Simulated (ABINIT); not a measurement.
# CsPbF3 (Pm-3m): G0W0 with and without spin-orbit coupling, part 2 of 2

Aim: spinor G0W0 for CsPbF3 (Pm-3m) beside the scalar-relativistic result.

ABINIT 10.8.3; PBEsol and many-body steps on it, plane waves. Known limits of the many-body steps: not at the basis limit; screening head approximate; no spin-orbit coupling in some runs; coarse k mesh.

So far. Step 4 (Scalar-relativistic): The gap on the mesh goes from 2.53 eV to 4.09 eV, a correction of +1.55 eV. Step 5 (Empty states on the mesh, 2×2×2 mesh, 172 bands): On this mesh the gap is 1.454 eV.

## (7) With spin-orbit coupling

This step: G0W0 on PBEsol with spin-orbit coupling, plane waves, norm-conserving pseudopotentials.

The input, run.abi:

```
acell 3*1.0 Angstrom
rprim 
  4.774800000000 0.000000000000 0.000000000000
  0.000000000000 4.774800000000 0.000000000000
  0.000000000000 0.000000000000 4.774800000000
ntypat 3
znucl 55 82 9
natom 5
typat 1 2 3 3 3
xred 
  0.500000000000 0.500000000000 0.500000000000
  0.000000000000 0.000000000000 0.000000000000
  0.500000000000 0.000000000000 0.000000000000
  0.000000000000 0.500000000000 0.000000000000
  0.000000000000 0.000000000000 0.500000000000
pp_dirpath "pseudos"
pseudos "Cs.upf, Pb.upf, F.upf"
ecut 36
nspinor 2
ngkpt 2 2 2
nshiftk 1
shiftk 0 0 0
kptopt 1
chksymbreak 0
istwfk *1
occopt 1
irdwfk 1
optdriver 4
nband 158
gwcalctyp 0
ecutsigx 36
symsigma 0
nkptgw 2
kptgw 
  0.5000000000 0.5000000000 0.5000000000
  0.0000000000 0.0000000000 0.0000000000
bdgw 
  47 58
  49 58
ecuteps 3.6
irdscr 1
ppmodel 1
indata_prefix "in"
outdata_prefix "out"
tmpdata_prefix "tmp"
```

The run is started by

```
> OMP_NUM_THREADS=1 mpirun -n 8 abinit run.abi > log
```

Numbers of over 12 decimals in the logs are rounded to 6 here.

Log:

```text
.Version 10.8.3 of ABINIT. v10.8.2 released Aug 2026.

 Symmetries : space group Pm -3 m (#221); Bravais cP (primitive cubic)
[... echo of the input left out ...]
== DATASET  1 ==================================================================
-   mpi_nproc: 8, omp_nthreads: 1 (-1 if OMP is not activated)

--- !DatasetInfo
iteration_state: {dtset: 1, }
dimensions: {natom: 5, nkpt: 4, mband: 158, nsppol: 1, nspinor: 2, nspden: 1, mpw: 7624, }
cutoff_energies: {ecut:  36.0, pawecutdg:  -1.0, }
electrons: {nelect:   5.20000000E+01, charge:   0.00000000E+00, occopt:   1.00000000E+00, tsmear:   1.00000000E-02, }

 SIGMA: Calculation of the GW corrections

 Based on a program developped by R.W. Godby, V. Olevano, G. Onida, and L. Reining.
 Incorporated in ABINIT by V. Olevano, G.-M. Rignanese, and M. Torrent.
.Using double precision arithmetic ; gwpc =  8

[... cell and pseudopotentials left out ...]
--------------------------------------------------------------------------------

 ==== K-mesh for the wavefunctions ====
 Number of points in the irreducible wedge :     4
[... list of points left out ...]
 Together with 48 symmetry operations and time-reversal symmetry
 yields     8 points in the full Brillouin Zone.

 ==== Q-mesh for screening function ====
 Number of points in the irreducible wedge :     4
[... list of points left out ...]
 Together with 48 symmetry operations and time-reversal symmetry
 yields     8 points in the full Brillouin Zone.

 vcoul_init : cutoff-mode = AUXILIARY_FUNCTION
 q-points for optical limit:   1
     1)      0.000010    0.000020    0.000030
 setmesh: FFT mesh size selected  =    50x   50x   50
          total number of points  =       125000

 Number of electrons calculated from density =   52.0000; Expected =   52.0000
[...]
number of omega for Sigma on real axis              0
 max omega for Sigma on real axis  [eV]           0.00
 zcut for avoiding poles [eV]                     0.10

 EPSILON^-1 parameters (SCR file):
 dimension of the eps^-1 matrix on file            251
 dimension of the eps^-1 matrix used               251
 number of plane-waves for wavefunctions          7521
 number of bands                                   158
 number of q-points in IBZ                           4
 number of frequencies                               2
 number of real frequencies                          1
 number of imag frequencies                          1

 matrix elements of self-energy operator (all in [eV])

 Perturbative Calculation

--- !SelfEnergy_ee
iteration_state: {dtset: 1, }
kpoint     : [   0.500,    0.500,    0.500, ]
spin       : 1
KS_gap     :    1.454
QP_gap     :    3.037
Delta_QP_KS:    1.583
data: !SigmaeeData |
     Band     E0 <VxcDFT>   SigX SigC(E0)      Z dSigC/dE  Sig(E)    E-E0       E
       47   0.664 -21.827 -29.357   6.316   0.749  -0.336 -22.735  -0.908  -0.245
       48   0.664 -21.827 -29.360   6.321   0.749  -0.336 -22.734  -0.907  -0.244
       49   0.664 -21.827 -29.359   6.320   0.749  -0.336 -22.734  -0.908  -0.244
[...]
--- !SelfEnergy_ee
iteration_state: {dtset: 1, }
kpoint     : [   0.000,    0.000,    0.000, ]
spin       : 1
KS_gap     :    8.094
QP_gap     :    9.867
Delta_QP_KS:    1.773
data: !SigmaeeData |
     Band     E0 <VxcDFT>   SigX SigC(E0)      Z dSigC/dE  Sig(E)    E-E0       E
[...]
57   8.743  -7.586  -3.323  -3.179   0.850  -0.177  -6.665   0.921   9.664
       58   8.743  -7.586  -3.323  -3.179   0.850  -0.177  -6.665   0.921   9.664

== END DATASET(S) ==============================================================
================================================================================

 -outvars: echo values of variables after computation  --------
           etotal      0.0000000000E+00
            nband         158
             nkpt           4
          spgroup         221
 [... the other variables as echoed above ...]

 Calculation completed.
```

The job ended after 35 s (8 MPI ranks of Arm Neoverse V1, shared host; peak memory 3.1 GiB; 4.7 min of CPU time).

This step gave:

* G0W0 gap on the points computed: 3.037 eV
* starting gap on the mesh: 1.454 eV
* k of the valence top: 0.5, 0.5, 0.5
* k of the conduction bottom: 0.5, 0.5, 0.5
* Z at the valence top: 0.787
* Z at the conduction bottom: 0.84
* least direct G0W0 gap on the computed points: 3.037 eV

Against G0W0 in ABINIT (2×2×2 mesh, 79 bands, screening to 98 eV, Godby-Needs plasmon pole), the gap moves by −1.049 eV.

## (8) The runs together

Times are wall times on 8 MPI ranks of Arm Neoverse V1, shared host, good to a factor of about two. A run's time includes the screening step that it read.

| run | mesh | bands | screening cutoff (eV) | DFT gap (eV) | gap on the mesh (eV) | direct (eV) | ε∞ used | time |
| --- | --- | --- | --- | --- | --- | --- | --- | --- |
| scalar-relativistic | 2×2×2 | 79 | 98 | 2.534 | 4.086 | 4.086 | 5.31 | 12 s |
| with spin-orbit coupling | 2×2×2 | 158 | 98 | 1.454 | 3.037 | 3.037 | 7.62 | 58 s |

## (9) What came out

```
scalar-relativistic      : 4.086 eV
with spin-orbit coupling : 3.037 eV
known limits             : not at the basis limit; screening head approximate; no spin-orbit coupling in some runs; coarse k mesh
```

In words: With spin-orbit coupling: −1.049 eV against scalar-relativistic, −1.080 eV of it in the start. Bands and cutoff are finite, so the gap is not at the basis limit. The miss can reach some tenths of an eV and take either sign; the mesh is an error of its own. In the G0W0 runs levels were corrected at 2 k points alone, so a gap called «on the mesh» is the least over those, and an edge elsewhere would be missed. The 2×2×2 mesh is coarse for this cell, which bears on the long-range parts of exchange and screening. Where an edge is built on 6p states of lead, bismuth or thallium, scalar-relativistic gaps usually stand too wide, by a few tenths to over one eV. This is the ideal cubic cell; many perovskites, halides above all, are cubic only on average, and local tilts or off-centring can widen the gap. The long-wavelength limit of the screening leaves out the non-local commutator, which shifts ε∞.

[Paths, hosts, dates, memory and timing lines, banners, echoed tables and standing remarks are left out of the program output.]

[Logs are printed without paths, hosts, clocks, repeated set-up lines and the standing remarks that a program may print on its own settings, such as how far it seeks lower states.]

[Runs of the session that timed out or met a known fault of the program may be left out.]

[Hosts, paths, dates, database ids (printed as entryN), source tags and the programs' standing remarks are cut or masked in the printed files.]

[G0W0 gaps are taken among the corrected bands and points alone; a level outside them can change the order at an edge.]

[Where the unnamed code stands beside ABINIT at settings called matched, ABINIT's density can come from a denser mesh and the files from another edition; pairs whose starting gaps differed by over 0.03 eV were left out, so agreement reads better than it is.]
